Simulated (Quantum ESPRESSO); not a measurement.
# Bands by layer and vacuum level of the (100) face of bcc Ba (4-atom slab), part 9 of 9

Aim: the bands that angle-resolved photoemission would see on the (100) face of bcc Ba (4-atom slab), and the vacuum level.

Quantum ESPRESSO 7.5; DFT, PBE, plane waves, ultrasoft GBRV pseudopotentials, scalar-relativistic (the session's first sound run).

So far. Step 8 (Projected DOS and spectra): At the Fermi level the DOS is 6.41 states/eV a cell, and on the broadened curves Ba 5d holds 73 % of the total there.

## Step 11: With spin–orbit coupling: planar potential

Level of this step: DFT, PBE, plane waves, norm-conserving PseudoDojo pseudopotentials, with spin-orbit coupling (Quantum ESPRESSO).

pp.x writes the bare plus Hartree potential and average.x takes its planar mean, whose flat part in the vacuum is the vacuum level.

File pp.in:

```
&inputpp
  prefix = 'pes'
  outdir = './tmp'
  filplot = 'v.dat'
  plot_num = 11
/
```

File average.in:

```
1
v.dat
1.0
400
3
3.779
```

Launch:

```bash
$ OMP_NUM_THREADS=1 pp.x -in pp.in > pp.out
$ OMP_NUM_THREADS=1 average.x < average.in > average.out
```

Log:

```text
[banner, memory and clock lines left out]
Program POST-PROC v.7.5 starts

          URL

     ./tmp/pes.save/

     IMPORTANT: XC functional enforced from input :
     Exchange-correlation= PBE
                           (   1   4   3   4   0   0   0)
     Any further DFT definition will be discarded
     Please, verify this is what you really want

     G-vector sticks info

     Calling punch_plot, plot_num =  11
     Writing data to file  v.dat
     Message from routine chdens:
     namelist plot not found or invalid, exiting
```

The job ended after 3.3 s (1 MPI rank of Intel Xeon 6975P-C (Granite Rapids), shared host).

Numbers from this step:

```yaml
work_function_upper_face: 2.332 eV
work_function_lower_face: 2.332 eV
```

From the Fermi level. Table of planar mean, electrostatic potential by z:

z (Å), planar mean, electrostatic potential (eV) and a bar from the least value:
```
      0.0       2.33 ##############################
      0.5       2.33 ##############################
      1.0       2.33 ##############################
      1.5       2.33 ##############################
      2.0       2.32 ##############################
      2.5       2.31 ##############################
      3.0       2.27 ##############################
      3.5       2.19 ##############################
      4.0       2.02 #############################
      4.5       1.64 ############################
      5.0       0.81 ##########################
      5.5      -1.34 ####################
      6.0      -6.60 ######
      6.5      -8.85 
      7.0      -4.12 #############
      7.5      -0.63 ######################
      8.0      -0.77 ######################
      8.5      -4.81 ###########
      9.0      -8.53 #
      9.5      -5.10 ##########
     10.0      -1.05 #####################
     10.5      -0.99 #####################
     11.0      -4.88 ###########
     11.5      -8.54 #
     12.0      -5.03 ##########
     12.5      -0.85 #####################
     13.0      -0.58 ######################
     13.5      -3.91 #############
     14.0      -8.78 
     14.5      -6.81 #####
     15.0      -1.49 ####################
     15.5       0.76 ##########################
     16.0       1.61 ############################
     16.5       2.01 #############################
     17.0       2.19 ##############################
     17.5       2.27 ##############################
     18.0       2.31 ##############################
     18.5       2.32 ##############################
     19.0       2.33 ##############################
     19.5       2.33 ##############################
     20.0       2.33 ##############################
```

## Step 12: With spin–orbit coupling

The bands are solved at chosen points on the fixed potential.

File bands.in:

```
&control
  calculation = 'bands'
  prefix = 'pes'
  outdir = './tmp'
  pseudo_dir = './pp'
  verbosity = 'high'
/
&system
  ibrav = 0
  nat = 4
  ntyp = 1
  ecutwfc = 44.0
  ecutrho = 176.0
  occupations = 'smearing'
  nbnd = 72
  smearing = 'fd'
  degauss = 0.00367
  noncolin = .true.
  lspinorb = .true.
/
&electrons
  conv_thr = 2.4e-08
  mixing_beta = 0.3
  electron_maxstep = 120
  mixing_mode = 'local-TF'
  diago_full_acc = .true.
/
ATOMIC_SPECIES
Ba 137.3270 Ba.upf
CELL_PARAMETERS angstrom
 5.012999940 0.000000000 0.000000000
 0.000000000 5.012999940 0.000000000
 0.000000000 0.000000000 20.519502120
ATOMIC_POSITIONS crystal
Ba 1.000000000 1.000000000 0.688580550
Ba 0.500000000 0.500000000 0.561076050
Ba 1.000000000 1.000000000 0.438923950
Ba 0.500000000 0.500000000 0.311419450
K_POINTS crystal
61
 0.50000000 0.50000000 0.00000000 1
 0.47500000 0.47500000 0.00000000 1
 0.45000000 0.45000000 0.00000000 1
 0.42500000 0.42500000 0.00000000 1
 0.40000000 0.40000000 0.00000000 1
 0.37500000 0.37500000 0.00000000 1
 ! [... 53 more points ...]
 0.50000000 0.47500000 0.00000000 1
 0.50000000 0.50000000 0.00000000 1
```

Launch:

```bash
$ OMP_NUM_THREADS=1 mpirun -n 4 pw.x -nk 4 -in bands.in > bands.out
```

Log:

```text
[banner, memory and clock lines left out]
Program PWSCF v.7.5 starts

          URL

     Atomic positions and unit cell read from directory:
     ./tmp/pes.save/

     Message from routine setup:
     using ibrav=0 with symmetry is DISCOURAGED, use correct ibrav instead

     G-vector sticks info

     bravais-lattice index     =            0
     lattice parameter (alat)  =       9.4732  a.u.
     unit-cell volume          =    3479.8363 (a.u.)^3
     number of atoms/cell      =            4
     number of atomic types    =            1
     number of electrons       =        40.00
     number of Kohn-Sham states=           72
     kinetic-energy cutoff     =      44.0000  Ry
     charge density cutoff     =     176.0000  Ry
     Exchange-correlation= PBE
                           (   1   4   3   4   0   0   0)
     Non magnetic calculation with spin-orbit

     celldm(1)=   9.473197  celldm(2)=   0.000000  celldm(3)=   0.000000
     celldm(4)=   0.000000  celldm(5)=   0.000000  celldm(6)=   0.000000

     crystal axes: (cart. coord. in units of alat)
               a(1) = (   1.000000   0.000000   0.000000 )
               a(2) = (   0.000000   1.000000   0.000000 )
               a(3) = (   0.000000   0.000000   4.093258 )

     reciprocal axes: (cart. coord. in units 2 pi/alat)
               b(1) = (  1.000000  0.000000  0.000000 )
               b(2) = (  0.000000  1.000000  0.000000 )
               b(3) = (  0.000000  0.000000  0.244304 )

     PseudoPot. # 1 for Ba read from file:
     ./pp/Ba.upf
     Pseudo is Norm-conserving + core correction, Zval = 10.0
     Generated using ONCVPSP code by D. R. Hamann
     Using radial grid of 1958 points, 10 beta functions with:
                l(1) =   0
                l(2) =   0
                l(3) =   1
                l(4) =   1
                l(5) =   1
                l(6) =   1
                l(7) =   2
                l(8) =   2
                l(9) =   2
               l(10) =   2

     atomic species   valence    mass     pseudopotential
     Ba               10.00   137.32700     Ba( 1.00)

     16 Sym. Ops., with inversion, found ( 8 have fractional translation)

                                    s                        frac. trans.

      isym =  1     identity

 cryst.   s( 1) = (     1          0          0      )
                  (     0          1          0      )
                  (     0          0          1      )

 cart.    s( 1) = (  1.0000000  0.0000000  0.0000000 )
                  (  0.0000000  1.0000000  0.0000000 )
                  (  0.0000000  0.0000000  1.0000000 )

      isym =  2     180 deg rotation - cart. axis [0,0,1]

 cryst.   s( 2) = (    -1          0          0      )
                  (     0         -1          0      )
                  (     0          0          1      )

 cart.    s( 2) = ( -1.0000000  0.0000000  0.0000000 )
                  (  0.0000000 -1.0000000  0.0000000 )
                  (  0.0000000  0.0000000  1.0000000 )

      isym =  3     180 deg rotation - cart. axis [0,1,0]

 cryst.   s( 3) = (    -1          0          0      )    f =(  0.5000000 )
                  (     0          1          0      )       (  0.5000000 )
                  (     0          0         -1      )       (  0.0000000 )

 cart.    s( 3) = ( -1.0000000  0.0000000  0.0000000 )    f =(  0.5000000 )
                  (  0.0000000  1.0000000  0.0000000 )       (  0.5000000 )
                  (  0.0000000  0.0000000 -1.0000000 )       (  0.0000000 )

      isym =  4     180 deg rotation - cart. axis [1,0,0]

 cryst.   s( 4) = (     1          0          0      )    f =(  0.5000000 )
                  (     0         -1          0      )       (  0.5000000 )
                  (     0          0         -1      )       (  0.0000000 )

 cart.    s( 4) = (  1.0000000  0.0000000  0.0000000 )    f =(  0.5000000 )
                  (  0.0000000 -1.0000000  0.0000000 )       (  0.5000000 )
                  (  0.0000000  0.0000000 -1.0000000 )       (  0.0000000 )

      isym =  5     180 deg rotation - cart. axis [1,1,0]

 cryst.   s( 5) = (     0          1          0      )    f =(  0.5000000 )
                  (     1          0          0      )       (  0.5000000 )
                  (     0          0         -1      )       (  0.0000000 )

 cart.    s( 5) = (  0.0000000  1.0000000  0.0000000 )    f =(  0.5000000 )
                  (  1.0000000  0.0000000  0.0000000 )       (  0.5000000 )
                  (  0.0000000  0.0000000 -1.0000000 )       (  0.0000000 )

      isym =  6     180 deg rotation - cart. axis [1,-1,0]

 cryst.   s( 6) = (     0         -1          0      )    f =(  0.5000000 )
                  (    -1          0          0      )       (  0.5000000 )
                  (     0          0         -1      )       (  0.0000000 )

 cart.    s( 6) = (  0.0000000 -1.0000000  0.0000000 )    f =(  0.5000000 )
                  ( -1.0000000  0.0000000  0.0000000 )       (  0.5000000 )
                  (  0.0000000  0.0000000 -1.0000000 )       (  0.0000000 )

      isym =  7      90 deg rotation - cart. axis [0,0,-1]

 cryst.   s( 7) = (     0         -1          0      )
                  (     1          0          0      )
                  (     0          0          1      )

 cart.    s( 7) = (  0.0000000  1.0000000  0.0000000 )
                  ( -1.0000000  0.0000000  0.0000000 )
                  (  0.0000000  0.0000000  1.0000000 )

      isym =  8      90 deg rotation - cart. axis [0,0,1]

 cryst.   s( 8) = (     0          1          0      )
                  (    -1          0          0      )
                  (     0          0          1      )

 cart.    s( 8) = (  0.0000000 -1.0000000  0.0000000 )
                  (  1.0000000  0.0000000  0.0000000 )
                  (  0.0000000  0.0000000  1.0000000 )

      isym =  9     inversion

 cryst.   s( 9) = (    -1          0          0      )    f =(  0.5000000 )
[...]
cart.    s( 9) = ( -1.0000000  0.0000000  0.0000000 )    f =(  0.5000000 )
[...]
isym = 10     inv. 180 deg rotation - cart. axis [0,0,1]

 cryst.   s(10) = (     1          0          0      )    f =(  0.5000000 )
[...]
cart.    s(10) = (  1.0000000  0.0000000  0.0000000 )    f =(  0.5000000 )
[...]
isym = 11     inv. 180 deg rotation - cart. axis [0,1,0]

 cryst.   s(11) = (     1          0          0      )
[...]
cart.    s(11) = (  1.0000000  0.0000000  0.0000000 )
[...]
isym = 12     inv. 180 deg rotation - cart. axis [1,0,0]

 cryst.   s(12) = (    -1          0          0      )
[...]
2        Ba     tau(   2) = (  0.5000000  0.5000000  0.5610761  )
         3        Ba     tau(   3) = (  1.0000000  1.0000000  0.4389240  )
         4        Ba     tau(   4) = (  0.5000000  0.5000000  0.3114194  )

     number of k points=    61  Fermi-Dirac smearing, width (Ry)=  0.0037
                       cart. coord. in units 2pi/alat
        k(    1) = (   0.5000000   0.5000000   0.0000000), wk =   0.0163934
        k(    2) = (   0.4750000   0.4750000   0.0000000), wk =   0.0163934
        k(    3) = (   0.4500000   0.4500000   0.0000000), wk =   0.0163934
        k(    4) = (   0.4250000   0.4250000   0.0000000), wk =   0.0163934
        k(    5) = (   0.4000000   0.4000000   0.0000000), wk =   0.0163934
        k(    6) = (   0.3750000   0.3750000   0.0000000), wk =   0.0163934
        k(    7) = (   0.3500000   0.3500000   0.0000000), wk =   0.0163934
        k(    8) = (   0.3250000   0.3250000   0.0000000), wk =   0.0163934
        k(    9) = (   0.3000000   0.3000000   0.0000000), wk =   0.0163934
        k(   10) = (   0.2750000   0.2750000   0.0000000), wk =   0.0163934
        k(   11) = (   0.2500000   0.2500000   0.0000000), wk =   0.0163934
        k(   12) = (   0.2250000   0.2250000   0.0000000), wk =   0.0163934
        k(   13) = (   0.2000000   0.2000000   0.0000000), wk =   0.0163934
        k(   14) = (   0.1750000   0.1750000   0.0000000), wk =   0.0163934
        k(   15) = (   0.1500000   0.1500000   0.0000000), wk =   0.0163934
        k(   16) = (   0.1250000   0.1250000   0.0000000), wk =   0.0163934
[...]
cryst. coord.
[...]
k(   54) = (   0.5000000   0.3250000   0.0000000), wk =   0.0163934
        k(   55) = (   0.5000000   0.3500000   0.0000000), wk =   0.0163934
        k(   56) = (   0.5000000   0.3750000   0.0000000), wk =   0.0163934
        k(   57) = (   0.5000000   0.4000000   0.0000000), wk =   0.0163934
        k(   58) = (   0.5000000   0.4250000   0.0000000), wk =   0.0163934
        k(   59) = (   0.5000000   0.4500000   0.0000000), wk =   0.0163934
        k(   60) = (   0.5000000   0.4750000   0.0000000), wk =   0.0163934
        k(   61) = (   0.5000000   0.5000000   0.0000000), wk =   0.0163934

     Dense  grid:   137083 G-vectors     FFT dimensions: (  48,  48, 180)

     Dynamical RAM for                 wfc:      37.69 MB

     Dynamical RAM for     wfc (w. buffer):      37.69 MB

     Dynamical RAM for           str. fact:       2.09 MB

     Dynamical RAM for           local pot:       0.00 MB

     Dynamical RAM for          nlocal pot:      35.59 MB

     Dynamical RAM for                qrad:       2.79 MB

     Dynamical RAM for          rho,v,vnew:      63.07 MB

     Dynamical RAM for           G-vectors:       8.89 MB

     Dynamical RAM for          h,s,v(r/c):       0.95 MB

     Dynamical RAM for          <psi|beta>:       0.30 MB

     Dynamical RAM for                 psi:      75.37 MB

     Dynamical RAM for                hpsi:      75.37 MB

     Dynamical RAM for      wfcinit/wfcrot:      56.65 MB

     The potential is recalculated from file :
     ./tmp/pes.save/charge-density

     Starting wfcs are   40 randomized atomic wfcs +   32 random wfcs

     Band Structure Calculation
     Davidson diagonalization with overlap

     Computing kpt #:     1  of    16 on this pool

     Computing kpt #:     2  of    16 on this pool

     Computing kpt #:     3  of    16 on this pool

     Computing kpt #:     4  of    16 on this pool

     Computing kpt #:     5  of    16 on this pool

     Computing kpt #:     6  of    16 on this pool

     Computing kpt #:     7  of    16 on this pool

     Computing kpt #:     8  of    16 on this pool

     Computing kpt #:     9  of    16 on this pool

     Computing kpt #:    10  of    16 on this pool

     Computing kpt #:    11  of    16 on this pool

     Computing kpt #:    12  of    16 on this pool

     Computing kpt #:    13  of    16 on this pool

     Computing kpt #:    14  of    16 on this pool

     Computing kpt #:    15  of    16 on this pool

     Computing kpt #:    16  of    16 on this pool

     ethr =  6.00E-11,  avg # of iterations = 82.1

     End of band structure calculation

          k = 0.5000 0.5000 0.0000 ( 17236 PWs)   bands (ev):

   -27.7311 -27.7311 -27.7311 -27.7311 -26.9728 -26.9728 -26.9728 -26.9728
   -14.3339 -14.3339 -14.3339 -14.3339 -13.6150 -13.6150 -13.6150 -13.6150
   -12.3040 -12.3040 -12.3040 -12.3040 -12.2889 -12.2889 -12.2889 -12.2889
   -11.6512 -11.6512 -11.6512 -11.6512 -11.5033 -11.5033 -11.5033 -11.5033
     1.2392   1.2392   1.2392   1.2392   1.8717   1.8717   1.8717   1.8717
     2.1911   2.1911   2.1911   2.1911   2.2847   2.2847   2.2847   2.2847
     2.6350   2.6350   2.6350   2.6350   3.2939   3.2939   3.2939   3.2939
     3.4618   3.4618   3.4618   3.4618   3.9961   3.9961   3.9961   3.9961
     5.1468   5.1468   5.1468   5.1468   5.1864   5.1864   5.1864   5.1864

          k = 0.4750 0.4750 0.0000 ( 17188 PWs)   bands (ev):

   -27.7311 -27.7311 -27.7311 -27.7311 -26.9730 -26.9730 -26.9727 -26.9727
   -14.3340 -14.3340 -14.3335 -14.3335 -13.6152 -13.6152 -13.6144 -13.6144
   -12.3050 -12.3050 -12.3027 -12.3027 -12.2901 -12.2901 -12.2869 -12.2869
   -11.6598 -11.6598 -11.6412 -11.6412 -11.5103 -11.5103 -11.4966 -11.4966
     1.2338   1.2338   1.2490   1.2490   1.8691   1.8691   1.8776   1.8776
     2.1808   2.1808   2.1915   2.1915   2.2875   2.2875   2.2922   2.2922
     2.6145   2.6145   2.6311   2.6311   3.2646   3.2646   3.2871   3.2871
[...]
k = 0.4500 0.4500 0.0000 ( 17174 PWs)   bands (ev):

[...]
k = 0.4250 0.4250 0.0000 ( 17166 PWs)   bands (ev):

[...]
k = 0.4000 0.4000 0.0000 ( 17164 PWs)   bands (ev):

[...]
k = 0.3750 0.3750 0.0000 ( 17190 PWs)   bands (ev):

[...]
k = 0.3500 0.3500 0.0000 ( 17180 PWs)   bands (ev):

[...]
k = 0.3250 0.3250 0.0000 ( 17170 PWs)   bands (ev):

[...]
k = 0.3000 0.3000 0.0000 ( 17168 PWs)   bands (ev):

[...]
k = 0.2750 0.2750 0.0000 ( 17164 PWs)   bands (ev):

[...]
k = 0.2500 0.2500 0.0000 ( 17166 PWs)   bands (ev):

[...]
k = 0.2250 0.2250 0.0000 ( 17156 PWs)   bands (ev):

[...]
k = 0.2000 0.2000 0.0000 ( 17142 PWs)   bands (ev):

[...]
k = 0.1750 0.1750 0.0000 ( 17132 PWs)   bands (ev):

[...]
k = 0.1500 0.1500 0.0000 ( 17110 PWs)   bands (ev):

[...]
k = 0.1250 0.1250 0.0000 ( 17100 PWs)   bands (ev):

[...]
k = 0.5000 0.0250 0.0000 ( 17146 PWs)   bands (ev):

[...]
k = 0.5000 0.0500 0.0000 ( 17158 PWs)   bands (ev):

[...]
k = 0.5000 0.0750 0.0000 ( 17164 PWs)   bands (ev):

[...]
k = 0.5000 0.1000 0.0000 ( 17172 PWs)   bands (ev):

[...]
k = 0.5000 0.1250 0.0000 ( 17186 PWs)   bands (ev):

[...]
k = 0.5000 0.1500 0.0000 ( 17168 PWs)   bands (ev):

[...]
k = 0.5000 0.1750 0.0000 ( 17188 PWs)   bands (ev):

[...]
2.7267   2.7267   2.7340   2.7340   3.0697   3.0697   3.0733   3.0733
     3.1577   3.1577   3.1884   3.1884   3.6147   3.6147   3.6472   3.6472
     4.4766   4.4766   4.4898   4.4898   5.0510   5.0510   5.0585   5.0585

          k = 0.5000 0.2000 0.0000 ( 17176 PWs)   bands (ev):

   -27.7328 -27.7328 -27.7328 -27.7328 -26.9747 -26.9747 -26.9747 -26.9747
   -14.3259 -14.3259 -14.3240 -14.3240 -13.6053 -13.6053 -13.6048 -13.6048
   -12.3101 -12.3101 -12.2975 -12.2975 -12.2653 -12.2653 -12.2540 -12.2540
   -11.6697 -11.6697 -11.5772 -11.5772 -11.5330 -11.5330 -11.4620 -11.4620
     1.1860   1.1860   1.1873   1.1873   1.4174   1.4174   1.4350   1.4350
[... further rows ...]
```

Wall time 11 min (4 MPI ranks).

Electronic bands along the path, in eV, zero at the Fermi level; # counts the bands kept:

```
  point     #5     #6     #7     #8     #9    #10   #11   #12
      M   0.06   0.06   0.06   0.06   0.38   0.38  0.38  0.38
halfway  -0.21  -0.21   0.03   0.03   0.23   0.23  0.33  0.33
      Γ  -0.85  -0.85  -0.43  -0.43  -0.33  -0.33  0.14  0.14
halfway  -0.65  -0.65  -0.25  -0.25  -0.04  -0.04  0.31  0.31
      X  -0.72  -0.72  -0.72  -0.72   0.35   0.35  0.35  0.35
halfway  -0.24  -0.24  -0.21  -0.21   0.23   0.23  0.24  0.24
      M   0.06   0.06   0.06   0.06   0.38   0.38  0.38  0.38
```

Of the bands kept, 6 cross the Fermi level on this path (spinor bands, one electron each).

## Step 13: Outcome

```yaml
work_function: 2.33 eV
```

The Fermi level of the (100) face of bcc Ba (4-atom slab) lies 2.33 eV below the vacuum. At 21.2 eV the valence spectrum has its highest listed peak within 10.8 eV at 0.3 eV (Ba 5d). At 1486.7 eV the valence spectrum has its highest listed peak within 13 eV at 0.3 eV (Ba 5d), and the deeper Ba 5p line at 14.5 eV is higher still (without the spin–orbit splitting that a measurement shows). The shell named is the one with most of the intensity, cross sections included, not always the one with most states there. In the main run, from 1486.7 eV towards hard X-rays the Ba 5s share grows by 11 points, as its cross section falls more slowly with photon energy than those of the shells it gains on. Small or evenly spaced maxima in the DOS and spectra can be ripples of the k-mesh or the slab's few quantum-well levels. The slab's own atoms span 7.7 Å, so bulk bands appear as a few quantum-well levels, and states of the two faces can mix.

[Logs are printed without paths, hosts, clocks, repeated set-up lines and the standing remarks that a program may print on its own settings, such as how far it seeks lower states.]

[Hosts, paths, dates, database ids (printed as entryN), source tags and the programs' standing remarks are cut or masked in the printed files.]

[Maps of the electrostatic potential energy from the unnamed code leave out the sawtooth potential of an applied field or a dipole correction, so their vacuum need not be flat; work functions include it.]
